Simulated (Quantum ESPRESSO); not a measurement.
# Moments of RbFeF4 from a parallel start

Does RbFeF4 keep a moment from a parallel start?

Main program and level: Quantum ESPRESSO 7.5; PBE with U = 2.7 eV on Fe d (ortho-atomic projectors); plane waves with GBRV 1.5 PBE potentials, no spin-orbit coupling.

### Step 1. The starting structure

It takes space group P4/mmm (No. 123, tetragonal). The conventional cell has a = 3.894 Å, b = 3.894 Å, c = 6.378 Å, α = 90.00°, β = 90.00°, γ = 90.00°. Nearest to Rb lie 8 F at 3.05 Å. Fe has 6 F at 1.89 to 1.95 Å nearest. F has 1 Fe at 1.89 Å and 4 Rb at 3.05 Å nearest. Nearest to F lie 2 Fe at 1.95 Å. Farther neighbours and most contacts between anions are not listed.

The cell comes from Materials Project 2023-11-01, a database of computed structures, and need not be the stable phase.

### Step 2. Start 1: ferro +

The signs are those of the starting moments on the seeded atoms, the atoms that are given a moment.

Contents of pw.in:

```
&CONTROL
  calculation = 'scf'
  prefix = 'pwscf'
  outdir = './tmp'
  pseudo_dir = './pseudo'
  disk_io = 'nowf'
  tprnfor = .true.
  tstress = .true.
/
&SYSTEM
  ibrav = 0
  nat = 6
  ntyp = 3
  ecutwfc = 40
  ecutrho = 280
  nbnd = 39
  occupations = 'smearing'
  smearing = 'fd'
  degauss = 0.00999582
  nspin = 2
  starting_magnetization(1) = 0
  starting_magnetization(2) = 0.25
  starting_magnetization(3) = 0
/
&ELECTRONS
  conv_thr = 1.2d-08
  electron_maxstep = 150
  mixing_beta = 0.3
/
ATOMIC_SPECIES
Rb     85.4678 rb_pbe_v1.uspp.F.UPF
Fe     55.8450 fe_pbe_v1.5.uspp.F.UPF
F      18.9984 f_pbe_v1.4.uspp.F.UPF
CELL_PARAMETERS angstrom
   3.8940647850    0.0000000000    0.0000000000
   0.0000000000    3.8940647850    0.0000000000
   0.0000000000    0.0000000000    6.3780843400
ATOMIC_POSITIONS crystal
Rb      0.0000000000    0.0000000000    0.0000000000
Fe      0.5000000000    0.5000000000    0.5000000000
F       0.5000000000    0.5000000000    0.7959481200
F       0.5000000000    0.5000000000    0.2040518800
F       0.5000000000    0.0000000000    0.5000000000
F       0.0000000000    0.5000000000    0.5000000000
K_POINTS automatic
6 6 6 0 0 0
HUBBARD {ortho-atomic}
U Fe-3d 2.7000
```

The run is started by

```bash
> OMP_NUM_THREADS=1 mpirun -n 2 pw.x -nk 2 -in pw.in > pw.out
```

What it wrote:

```text
Program PWSCF v.7.5 starts

     Message from routine setup:
     using ibrav=0 with symmetry is DISCOURAGED, use correct ibrav instead

     K-points division:     npool     =       2
     Subspace diagonalization in iterative solution of the eigenvalue problem:

     G-vector sticks info
     --------------------
     sticks:   dense  smooth     PW     G-vecs:    dense   smooth      PW
     Sum        1201     681    213                51681    22241    3759

     Using Slab Decomposition

     bravais-lattice index     =            0
     lattice parameter (alat)  =       7.3587  a.u.
     unit-cell volume          =     652.6693 (a.u.)^3
     number of atoms/cell      =            6
     number of atomic types    =            3
     number of electrons       =        53.00
     number of Kohn-Sham states=           39
     kinetic-energy cutoff     =      40.0000  Ry
     charge density cutoff     =     280.0000  Ry
     scf convergence threshold =      1.2E-08
     mixing beta               =       0.3000
     number of iterations used =            8  plain     mixing
     Exchange-correlation=  SLA  PW   PBX  PBC
                           (   1   4   3   4   0   0   0)
     Hubbard projectors: ortho-atomic
     Hubbard parameters of DFT+U (Dudarev formulation) in eV:
     U(Fe-3d) =  2.7000

     Internal variables: lda_plus_u =T, lda_plus_u_kind = 0

     Internal variables: orbital_resolved =F, hub_pot_fix =F, apply_U = F

     celldm(1)=   7.358716  celldm(2)=   0.000000  celldm(3)=   0.000000
     celldm(4)=   0.000000  celldm(5)=   0.000000  celldm(6)=   0.000000

     crystal axes: (cart. coord. in units of alat)
               a(1) = (   1.000000   0.000000   0.000000 )
               a(2) = (   0.000000   1.000000   0.000000 )
               a(3) = (   0.000000   0.000000   1.637899 )

     reciprocal axes: (cart. coord. in units 2 pi/alat)
               b(1) = (  1.000000  0.000000  0.000000 )
               b(2) = (  0.000000  1.000000  0.000000 )
               b(3) = (  0.000000  0.000000  0.610538 )

     PseudoPot. # 1 for Rb read from file:
     rb_pbe_v1.uspp.F.UPF
     Pseudo is Ultrasoft + core correction, Zval =  9.0
     Generated by new atomic code, or converted to UPF format
     Using radial grid of  881 points,  6 beta functions with:
                l(1) =   0
                l(2) =   0
                l(3) =   1
                l(4) =   1
                l(5) =   2
                l(6) =   2
     Q(r) pseudized with  8 coefficients,  rinner =    1.900   1.900   1.900
                                                       1.900   1.900

     PseudoPot. # 2 for Fe read from file:
     fe_pbe_v1.5.uspp.F.UPF
     Pseudo is Ultrasoft + core correction, Zval = 16.0
     Generated by new atomic code, or converted to UPF format
     Using radial grid of  861 points,  6 beta functions with:
                l(1) =   0
                l(2) =   0
                l(3) =   1
                l(4) =   1
                l(5) =   2
                l(6) =   2
     Q(r) pseudized with  8 coefficients,  rinner =    1.000   1.000   1.000
                                                       1.000   1.000

     PseudoPot. # 3 for F  read from file:
     f_pbe_v1.4.uspp.F.UPF
     Pseudo is Ultrasoft, Zval =  7.0
     Generated by new atomic code, or converted to UPF format
     Using radial grid of  799 points,  4 beta functions with:
                l(1) =   0
                l(2) =   0
                l(3) =   1
                l(4) =   1
     Q(r) pseudized with  8 coefficients,  rinner =    0.950   0.950   0.950

     atomic species   valence    mass     pseudopotential
     Rb                9.00    85.46780     Rb( 1.00)
     Fe               16.00    55.84500     Fe( 1.00)
     F                 7.00    18.99840     F ( 1.00)

     Starting magnetic structure
     atomic species   magnetization
     Rb              0.000
     Fe              0.250
     F               0.000

     16 Sym. Ops., with inversion, found

   Cartesian axes

     site n.     atom                  positions (alat units)
         1        Rb     tau(   1) = (   0.0000000   0.0000000   0.0000000  )
         2        Fe     tau(   2) = (   0.5000000   0.5000000   0.8189494  )
         3        F      tau(   3) = (   0.5000000   0.5000000   1.3036825  )
         4        F      tau(   4) = (   0.5000000   0.5000000   0.3342163  )
         5        F      tau(   5) = (   0.5000000   0.0000000   0.8189494  )
         6        F      tau(   6) = (   0.0000000   0.5000000   0.8189494  )

     number of k points=    40  Fermi-Dirac smearing, width (Ry)=  0.0100
                       cart. coord. in units 2pi/alat
        k(    1) = (   0.0000000   0.0000000   0.0000000), wk =   0.0046296
        k(    2) = (   0.0000000   0.0000000   0.1017564), wk =   0.0092593
        k(    3) = (   0.0000000   0.0000000   0.2035128), wk =   0.0092593
        k(    4) = (   0.0000000   0.0000000  -0.3052692), wk =   0.0046296
        k(    5) = (   0.0000000   0.1666667   0.0000000), wk =   0.0185185
        [... 35 further k-points ...]

     Dense  grid:    51681 G-vectors     FFT dimensions: (  40,  40,  72)

     Smooth grid:    22241 G-vectors     FFT dimensions: (  30,  30,  50)

     Check: negative core charge=   -0.000017
     Generating pointlists ...
     new r_m :   0.3226 (alat units)  2.3741 (a.u.) for type    1
     new r_m :   0.2000 (alat units)  1.4714 (a.u.) for type    2
     new r_m :   0.2000 (alat units)  1.4714 (a.u.) for type    3

     Initial potential from superposition of free atoms

     starting charge      51.4945, renormalised to      53.0000

     negative rho (up, down):  3.740E-02 3.740E-02

     STARTING HUBBARD OCCUPATIONS:

     =================== HUBBARD OCCUPATIONS ===================
     ------------------------ ATOM    2 ------------------------
     Tr[ns(  2)] (up, down, total) =   5.00000  0.00000  5.00000
     Atomic magnetic moment for atom   2 =   5.00000
     [... lines left out ...]
     Number of occupied Hubbard levels =    5.0000

     Atomic wfc used for Hubbard projectors are orthogonalized

     Starting wfcs are   39 randomized atomic wfcs

     Self-consistent Calculation

     iteration #  1     ecut=    40.00 Ry     beta= 0.30
     Davidson diagonalization with overlap
     ethr =  1.00E-02,  avg # of iterations =  4.9

     =================== HUBBARD OCCUPATIONS ===================
     ------------------------ ATOM    2 ------------------------
     Tr[ns(  2)] (up, down, total) =   4.97488  0.35491  5.32980
     Atomic magnetic moment for atom   2 =   4.61997
     [... lines left out ...]
     Number of occupied Hubbard levels =    5.3298

     Threshold (ethr) on eigenvalues was too large:
     Diagonalizing with lowered threshold

     Davidson diagonalization with overlap
     ethr =  8.20E-04,  avg # of iterations =  1.2

     negative rho (up, down):  3.679E-02 3.679E-02

     total energy              =    -498.27090118 Ry
     estimated scf accuracy    <       0.43885573 Ry

     total magnetization       =     5.00 Bohr mag/cell
     absolute magnetization    =     5.00 Bohr mag/cell

     iteration #  2     ecut=    40.00 Ry     beta= 0.30
     Davidson diagonalization with overlap
     ethr =  8.28E-04,  avg # of iterations =  2.5

     negative rho (up, down):  3.660E-02 3.659E-02

     total energy              =    -498.33991663 Ry
     estimated scf accuracy    <       0.06280838 Ry

     total magnetization       =     4.99 Bohr mag/cell
     absolute magnetization    =     4.99 Bohr mag/cell

     iteration #  3     ecut=    40.00 Ry     beta= 0.30
     Davidson diagonalization with overlap
     ethr =  1.19E-04,  avg # of iterations =  2.8

     negative rho (up, down):  3.649E-02 3.648E-02

     total energy              =    -498.34628848 Ry
     estimated scf accuracy    <       0.02591770 Ry

     total magnetization       =     5.00 Bohr mag/cell
     absolute magnetization    =     5.00 Bohr mag/cell

     [... further iterations left out ...]

     iteration #  8     ecut=    40.00 Ry     beta= 0.30
     Davidson diagonalization with overlap
     ethr =  1.33E-08,  avg # of iterations =  2.0

     negative rho (up, down):  3.661E-02 3.660E-02

     total energy              =    -498.34930841 Ry
     estimated scf accuracy    <       0.00000194 Ry

     total magnetization       =     5.00 Bohr mag/cell
     absolute magnetization    =     5.02 Bohr mag/cell

     iteration #  9     ecut=    40.00 Ry     beta= 0.30
     Davidson diagonalization with overlap
     ethr =  3.66E-09,  avg # of iterations =  2.0

     negative rho (up, down):  3.661E-02 3.660E-02

     total energy              =    -498.34930897 Ry
     estimated scf accuracy    <       0.00000031 Ry

     total magnetization       =     5.00 Bohr mag/cell
     absolute magnetization    =     5.02 Bohr mag/cell

     iteration # 10     ecut=    40.00 Ry     beta= 0.30
     Davidson diagonalization with overlap
     ethr =  5.91E-10,  avg # of iterations =  2.0

     negative rho (up, down):  3.661E-02 3.660E-02

     total energy              =    -498.34930914 Ry
     estimated scf accuracy    <       0.00000030 Ry

     total magnetization       =     5.00 Bohr mag/cell
     absolute magnetization    =     5.02 Bohr mag/cell

     iteration # 11     ecut=    40.00 Ry     beta= 0.30
     Davidson diagonalization with overlap
     ethr =  5.75E-10,  avg # of iterations =  2.0

     negative rho (up, down):  3.661E-02 3.660E-02

     Magnetic moment per site  (integrated on atomic sphere of radius R)
     atom   1 (R=0.323)  charge=  7.3833  magn=  0.0015
     atom   2 (R=0.200)  charge= 12.6887  magn=  3.9816
     atom   3 (R=0.200)  charge=  6.2794  magn=  0.1316
     atom   4 (R=0.200)  charge=  6.2794  magn=  0.1316
     atom   5 (R=0.200)  charge=  6.3113  magn=  0.1527
     atom   6 (R=0.200)  charge=  6.3113  magn=  0.1527

     End of self-consistent calculation

     =================== HUBBARD OCCUPATIONS ===================
     ------------------------ ATOM    2 ------------------------
     Tr[ns(  2)] (up, down, total) =   4.99098  0.63758  5.62856
     Atomic magnetic moment for atom   2 =   4.35340
     [... lines left out ...]
     Number of occupied Hubbard levels =    5.6286

     [... lines left out ...]
     the Fermi energy is     4.3260 ev

!    total energy              =    -498.34930924 Ry
     estimated scf accuracy    <          6.4E-09 Ry
     smearing contrib. (-TS)   =      -0.00007120 Ry
     internal energy E=F+TS    =    -498.34923804 Ry

     The total energy is F=E-TS. E is the sum of the following terms:
     one-electron contribution =    -395.87429111 Ry
     hartree contribution      =     219.85506684 Ry
     xc contribution           =     -79.92918051 Ry
     ewald contribution        =    -242.45538523 Ry
     Hubbard energy            =       0.05455196 Ry

     total magnetization       =     5.00 Bohr mag/cell
     absolute magnetization    =     5.02 Bohr mag/cell

     convergence has been achieved in  11 iterations

     negative rho (up, down):  3.661E-02 3.660E-02

     Forces acting on atoms (cartesian axes, Ry/au):

     atom    1 type  1   force =     0.00000000    0.00000000    0.00000000
     atom    2 type  2   force =     0.00000000    0.00000000    0.00000000
     atom    3 type  3   force =     0.00000000    0.00000000    0.01206012
     atom    4 type  3   force =     0.00000000    0.00000000   -0.01206012
     atom    5 type  3   force =     0.00000000    0.00000000    0.00000000
     atom    6 type  3   force =     0.00000000    0.00000000    0.00000000

     Total force =     0.017056     Total SCF correction =     0.000168

     Computing stress (Cartesian axis) and pressure

     negative rho (up, down):  3.661E-02 3.660E-02
          total   stress  (Ry/bohr**3)                   (kbar)     P=       36.93
   0.00023723   0.00000000   0.00000000           34.90        0.00        0.00
   0.00000000   0.00023723   0.00000000            0.00       34.90        0.00
   0.00000000   0.00000000   0.00027874            0.00        0.00       41.00

=------------------------------------------------------------------------------=
   JOB DONE.
=------------------------------------------------------------------------------=
```

Wall time 86 s (2 MPI ranks of Arm Neoverse V2, shared host); peak memory 0.5 GiB.

Spin moment in the atom's sphere by atom:

```csv
atom,spin moment in the atom's sphere (μB)
Rb1,0.00
Fe2,3.98
F3,0.13
F4,0.13
F5,0.15
F6,0.15
```

This step gave:

| Item | Value |
| --- | --- |
| smearing term TS | 9.69e-4 eV |
| pressure | 3.693 GPa |
| magnetization | 4.999 μB |
| absolute magnetization | 5.019 μB |
| final state | ferromagnetic |

(Continued in part 2 of 3.)

[Logs and program files are shortened in this print: banners, set-up blocks, solver, clock and traceback lines can be left out without a mark of their own.]

[Logs are printed without paths, hosts, clocks, repeated set-up lines and the standing remarks that a program may print on its own settings, such as how far it seeks lower states.]

[Hosts, paths, dates, database ids (printed as entryN), source tags and the programs' standing remarks are cut or masked in the printed files.]

[Where a cell is said to come from a database of computed structures, the database is the Materials Project.]
